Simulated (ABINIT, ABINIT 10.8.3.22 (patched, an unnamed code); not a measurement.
## Quasiparticle gap of BeSe (F-43m) in ABINIT

Wanted: ground state, empty states, screening and self-energy for BeSe (F-43m).

Method: PBE and many-body steps on it, plane waves, in ABINIT 10.8.3.22 (patched build).

Most raw output is cut from this account.

The database entry behind the starting cell differs from later determinations by our own check (about 1.3 % short), so it need not match the best structure at ambient conditions.

**1. Set-up**

It takes space group F-43m (No. 216, cubic). The conventional cell has a = 5.070 Å, b = 5.070 Å, c = 5.070 Å, α = 90.00°, β = 90.00°, γ = 90.00°. Nearest to Be lie 4 Se at 2.20 Å. Nearest to Se lie 4 Be at 2.20 Å. Farther neighbours and most contacts between anions are not listed.

As a file:

```cif
data_structure
_symmetry_space_group_name_H-M 'P 1'
_symmetry_Int_Tables_number 1
_cell_length_a 3.5850
_cell_length_b 3.5850
_cell_length_c 3.5850
_cell_angle_alpha 60.000
_cell_angle_beta 60.000
_cell_angle_gamma 60.000
_cell_volume 32.58
loop_
_atom_site_label
_atom_site_type_symbol
_atom_site_fract_x
_atom_site_fract_y
_atom_site_fract_z
_atom_site_occupancy
Be1 Be 0.00000 0.00000 0.00000 1
Se2 Se 0.25000 0.25000 0.25000 1
```

The cell and positions come from the Crystallography Open Database and are kept as given unless a step says otherwise.

**2. Ground state**

This step: ABINIT 10.8.3.22 (patched build); DFT, PBE, plane waves, norm-conserving pseudopotentials.

The ground-state density comes first.

The input, run.abi:

```
acell 3*1.0 Angstrom
rprim 
  -0.000000000000 2.535000000000 2.535000000000
  2.535000000000 0.000000000000 2.535000000000
  2.535000000000 2.535000000000 -0.000000000000
ntypat 2
znucl 4 34
natom 2
typat 1 2
xred 
  0.000000000000 0.000000000000 0.000000000000
  0.250000000000 0.250000000000 0.250000000000
pp_dirpath "pseudos"
pseudos "Be.upf, Se.upf"
ecut 39
ngkpt 8 8 8
nshiftk 1
shiftk 0 0 0
kptopt 1
chksymbreak 0
nband 15
occopt 1
tolvrs 1e-10
nstep 60
prtwf 0
optforces 0
optstress 0
indata_prefix "in"
outdata_prefix "out"
tmpdata_prefix "tmp"
```

On the command line:

```sh
$ abinit run.abi > log
```

Wall time 36 s (1 MPI rank of Arm Neoverse V1, shared host); peak memory 0.08 GiB.

This step gave:

```yaml
total_energy: -3680.2929 eV
gap: 2.536 eV
k_of_the_valence_top: 0, 0, 0
k_of_the_conduction_bottom: 0.5, 0.5, 0
least_direct_gap: 4.698 eV
```

The gap is indirect, with the least direct gap 2.16 eV higher.

**3. Bands along the symmetry lines**

Levels along a band path, at the cheap level, show where the edges lie and whether the meshes to come will hold them.

The input, run.abi:

```
acell 3*1.0 Angstrom
rprim 
  -0.000000000000 2.535000000000 2.535000000000
  2.535000000000 0.000000000000 2.535000000000
  2.535000000000 2.535000000000 -0.000000000000
ntypat 2
znucl 4 34
natom 2
typat 1 2
xred 
  0.000000000000 0.000000000000 0.000000000000
  0.250000000000 0.250000000000 0.250000000000
pp_dirpath "pseudos"
pseudos "Be.upf, Se.upf"
ecut 39
iscf -2
irdden 1
kptopt 0
nkpt 50
kpt 
  0.00000000 0.00000000 0.00000000
  -0.06250000 -0.06250000 0.00000000
  -0.12500000 -0.12500000 0.00000000
  -0.18750000 -0.18750000 0.00000000
  -0.25000000 -0.25000000 0.00000000
  -0.31250000 -0.31250000 0.00000000
  -0.37500000 -0.37500000 0.00000000
  -0.43750000 -0.43750000 0.00000000
  -0.50000000 -0.50000000 0.00000000
  -0.48437500 -0.48437500 0.03125000
  -0.46875000 -0.46875000 0.06250000
  -0.45312500 -0.45312500 0.09375000
  -0.43750000 -0.43750000 0.12500000
  -0.42187500 -0.42187500 0.15625000
  -0.40625000 -0.40625000 0.18750000
  -0.39062500 -0.39062500 0.21875000
  -0.37500000 -0.37500000 0.25000000
  -0.37500000 0.00000000 0.37500000
  -0.32812500 0.00000000 0.32812500
  -0.28125000 0.00000000 0.28125000
  -0.23437500 0.00000000 0.23437500
  -0.18750000 0.00000000 0.18750000
  -0.14062500 0.00000000 0.14062500
  -0.09375000 0.00000000 0.09375000
  -0.04687500 0.00000000 0.04687500
  0.00000000 0.00000000 0.00000000
  0.00000000 0.00000000 0.06250000
  0.00000000 0.00000000 0.12500000
  0.00000000 0.00000000 0.18750000
  0.00000000 0.00000000 0.25000000
  0.00000000 0.00000000 0.31250000
  0.00000000 0.00000000 0.37500000
  0.00000000 0.00000000 0.43750000
  0.00000000 0.00000000 0.50000000
  -0.06250000 -0.03125000 0.46875000
  -0.12500000 -0.06250000 0.43750000
  -0.18750000 -0.09375000 0.40625000
  -0.25000000 -0.12500000 0.37500000
  -0.31250000 -0.15625000 0.34375000
  -0.37500000 -0.18750000 0.31250000
  -0.43750000 -0.21875000 0.28125000
  -0.50000000 -0.25000000 0.25000000
  -0.50000000 -0.28125000 0.21875000
  -0.50000000 -0.31250000 0.18750000
  -0.50000000 -0.34375000 0.15625000
  -0.50000000 -0.37500000 0.12500000
  -0.50000000 -0.40625000 0.09375000
  -0.50000000 -0.43750000 0.06250000
  -0.50000000 -0.46875000 0.03125000
  -0.50000000 -0.50000000 0.00000000
istwfk *1
nband 17
nbdbuf 2
tolwfr 1e-08
nstep 40
prtwf 0
prtvol 0
indata_prefix "in"
outdata_prefix "out"
tmpdata_prefix "tmp"
```

On the command line:

```sh
$ abinit run.abi > log
```

Run time: 30 s. Hardware: 1 MPI rank; peak memory 0.09 GiB.

Numbers from this step:

| Item | Value |
| --- | --- |
| gap | 2.536 eV |
| k of the valence top | 0, 0, 0 |
| k of the conduction bottom | -0.5, -0.5, 0 |
| least direct gap | 4.698 eV |

The gap is 2.536 eV, as in the run before at this level.

The electronic bands at the labelled points (eV, zero at the top of the highest filled band):

```csv
point,band 7,band 8,band 9,band 10,band 11,band 12,band 13,band 14
Γ,-14.09,0.00,0.00,0.00,4.70,5.02,5.02,5.02
halfway,-13.27,-3.03,-1.75,-1.75,3.75,5.88,8.19,8.19
X,-12.14,-5.30,-2.81,-2.81,2.54,4.20,12.10,12.10
halfway,-12.13,-5.18,-3.37,-2.69,3.05,4.86,11.39,11.53
U,-12.15,-4.85,-4.26,-2.35,3.72,6.93,9.95,10.39
jump to K,-12.15,-4.85,-4.26,-2.35,3.72,6.93,9.95,10.39
halfway,-13.21,-3.79,-2.32,-0.66,5.47,6.23,6.70,8.00
Γ,-14.09,0.00,0.00,0.00,4.70,5.02,5.02,5.02
halfway,-13.48,-3.55,-0.67,-0.67,4.64,5.96,5.96,8.65
L,-12.64,-5.98,-1.14,-1.14,4.51,6.00,6.00,10.15
halfway,-12.39,-5.47,-3.00,-1.99,5.51,5.84,8.56,9.93
W,-12.10,-4.58,-4.03,-3.50,6.20,7.30,7.40,8.30
halfway,-12.12,-5.06,-3.32,-3.19,3.79,5.27,10.28,10.81
X,-12.14,-5.30,-2.81,-2.81,2.54,4.20,12.10,12.10
```

**4. Empty states on the mesh, 4×4×4 mesh, 91 bands**

The sums over transitions need many empty states on a uniform mesh; this step solves for them.

The input, run.abi:

```
acell 3*1.0 Angstrom
rprim 
  -0.000000000000 2.535000000000 2.535000000000
  2.535000000000 0.000000000000 2.535000000000
  2.535000000000 2.535000000000 -0.000000000000
ntypat 2
znucl 4 34
natom 2
typat 1 2
xred 
  0.000000000000 0.000000000000 0.000000000000
  0.250000000000 0.250000000000 0.250000000000
pp_dirpath "pseudos"
pseudos "Be.upf, Se.upf"
ecut 39
ngkpt 4 4 4
nshiftk 1
shiftk 0 0 0
kptopt 1
chksymbreak 0
iscf -2
irdden 1
istwfk *1
nband 91
nbdbuf 8
tolwfr 1e-09
nstep 60
prtvol 0
indata_prefix "in"
outdata_prefix "out"
tmpdata_prefix "tmp"
```

On the command line:

```sh
$ abinit run.abi > log
```

It took 47 s on 1 MPI rank; peak memory 0.09 GiB.

This step gave:

```yaml
gap: 2.536 eV
k_of_the_valence_top: 0, 0, 0
k_of_the_conduction_bottom: 0.5, 0.5, 0
least_direct_gap: 4.698 eV
k_points_computed: 8
lowest_point_of_the_top_converged_band_above_the_valence_top: 89.3829 eV
```

On this mesh the gap is 2.536 eV.

**5. Screening, 4×4×4 mesh, 83 bands, screening to 176.9 eV**

The RPA dielectric matrix is built and inverted for each q.

This step: RPA screening on PBE, plane waves, norm-conserving pseudopotentials.

run.abi: that of step 4 with these lines changed.

```diff
@@ -20,10 +20,11 @@
 chksymbreak 0
-iscf -2
-irdden 1
 istwfk *1
-nband 91
-nbdbuf 8
-tolwfr 1e-09
-nstep 60
-prtvol 0
+occopt 1
+irdwfk 1
+optdriver 3
+nband 83
+ecuteps 6.5
+inclvkb 2
+awtr 1
+symchi 1
 indata_prefix "in"
```

On the command line:

```sh
$ abinit run.abi > log
```

It took 48 s on 1 MPI rank; peak memory 0.29 GiB.

This step gave:

| Quantity | Value |
| --- | --- |
| ε∞ with local fields, on this mesh, along the program's q direction | 6.909 |
| the same without local fields | 7.892 |
| plasma frequency | 29.09 eV |
| plane waves in the screening matrix | 169 |

Local fields lower ε∞ by 12 %. On a Γ-centred mesh this coarse the value itself is usually too large, while a short band sum pulls it down.

**6. Self-energy, 4×4×4 mesh, 83 bands, screening to 176.9 eV**

The self-energy is evaluated for the states that the input lists, and the levels follow from it, in one-shot runs by the linearised quasiparticle equation.

This step: G0W0 on PBE, plane waves, norm-conserving pseudopotentials.

run.abi: that of step 5 with these lines changed.

```diff
@@ -23,8 +23,17 @@
 irdwfk 1
-optdriver 3
+optdriver 4
 nband 83
+gwcalctyp 0
+ecutsigx 39
+symsigma 1
+nkptgw 2
+kptgw 
+  0.0000000000 0.0000000000 0.0000000000
+  0.5000000000 0.5000000000 0.0000000000
+bdgw 
+  8 14
+  9 12
 ecuteps 6.5
-inclvkb 2
-awtr 1
-symchi 1
+irdscr 1
+ppmodel 1
 indata_prefix "in"
```

On the command line:

```sh
$ abinit run.abi > log
```

Elapsed: 16 s, on 1 MPI rank; peak memory 0.3 GiB.

This step gave:

| Property | Result |
| --- | --- |
| G0W0 gap on the points computed | 4.328 eV |
| starting gap on the mesh | 2.536 eV |
| k of the valence top | 0, 0, 0 |
| k of the conduction bottom | 0.5, 0.5, 0 |
| Z at the valence top | 0.81 |
| Z at the conduction bottom | 0.828 |
| least direct G0W0 gap on the computed points | 6.471 eV |

The gap on the mesh goes from 2.54 eV to 4.33 eV, a correction of +1.79 eV.

Limits: finite bands, cutoff and mesh; exchange with frozen shells missing; no spin-orbit coupling; coarse k mesh. v1 is the top filled band, c1 the lowest empty one. The levels before and after the correction (eV, zero at the valence-band top of each column):

```csv
,conduction bottom,valence top
Kohn-Sham,2.54,0.00
G0W0,4.33,0.00
```

```csv
,level,energy (eV)
Kohn-Sham,Γ v3-v1,0.000
Kohn-Sham,Γ c1,4.698
Kohn-Sham,Γ c2-c4,5.024
Kohn-Sham,(0.5 0.5 0) v2-v1,-2.810
Kohn-Sham,(0.5 0.5 0) c1,2.536
Kohn-Sham,(0.5 0.5 0) c2,4.200
G0W0,Γ v3-v1,0.000
G0W0,Γ c1,6.471
G0W0,Γ c2-c4,7.226
G0W0,(0.5 0.5 0) v2-v1,-2.795
G0W0,(0.5 0.5 0) c1,4.328
G0W0,(0.5 0.5 0) c2,6.240
```

**7. Where the time went**

Times are wall times on 1 MPI rank of Arm Neoverse V1, shared host, good to a factor of about two.

```csv
step,time,share,memory (GiB)
ground state,36 s,20 %,0.08
bands along the symmetry lines,30 s,17 %,0.09
empty states on the mesh,47 s,27 %,0.09
screening,48 s,27 %,0.29
self-energy,16 s,9 %,0.3
```

**8. Summary of results**

```yaml
pbe_gap: 2.54 eV, indirect
g0w0_gap_on_the_mesh: 4.33 eV
gw_settings: 4×4×4 mesh, 83 bands, screening to 176.9 eV, Godby-Needs plasmon pole
known_limits: not at the basis limit; exchange with frozen shells missing; no spin-orbit coupling; coarse k mesh
```

In words: G0W0 moves the gap on the mesh from 2.54 eV to 4.33 eV (+1.79 eV), with Z of 0.81 and 0.83 at the edges. Local fields lower the RPA ε∞ on this mesh from 7.89 to 6.91; a Γ-centred mesh this coarse tends to raise both, most where the direct gap is narrow, while a short band sum lowers them. Only 2 of the mesh's irreducible points were corrected, so a valley elsewhere could overtake. Bands and cutoff are finite, so the gap is not at the basis limit. The miss can reach some tenths of an eV and take either sign; the mesh is an error of its own. In the G0W0 run levels were corrected at 2 k points alone, so a gap called «on the mesh» is the least over those, and an edge elsewhere would be missed. The 4×4×4 mesh is coarse for this cell, which bears on the long-range parts of exchange and screening. The norm-conserving file of at least one element keeps a d shell over frozen s and p shells of the same row. Exchange with those shells is missing from the self-energy, an error of 0.3 to 0.9 eV in cases checked, whose sign depends on which edge lies on those atoms. The many-body steps are scalar-relativistic: spin-orbit coupling is not in them.

[Paths, hosts, dates, memory and timing lines, banners, echoed tables and standing remarks are left out of the program output.]

[Logs are printed without paths, hosts, clocks, repeated set-up lines and the standing remarks that a program may print on its own settings, such as how far it seeks lower states.]

[Runs of the session that timed out or met a known fault of the program may be left out.]

[Hosts, paths, dates, database ids (printed as entryN), source tags and the programs' standing remarks are cut or masked in the printed files.]

[G0W0 gaps are taken among the corrected bands and points alone; a level outside them can change the order at an edge.]

[Where the unnamed code stands beside ABINIT at settings called matched, ABINIT's density can come from a denser mesh and the files from another edition; pairs whose starting gaps differed by over 0.03 eV were left out, so agreement reads better than it is.]
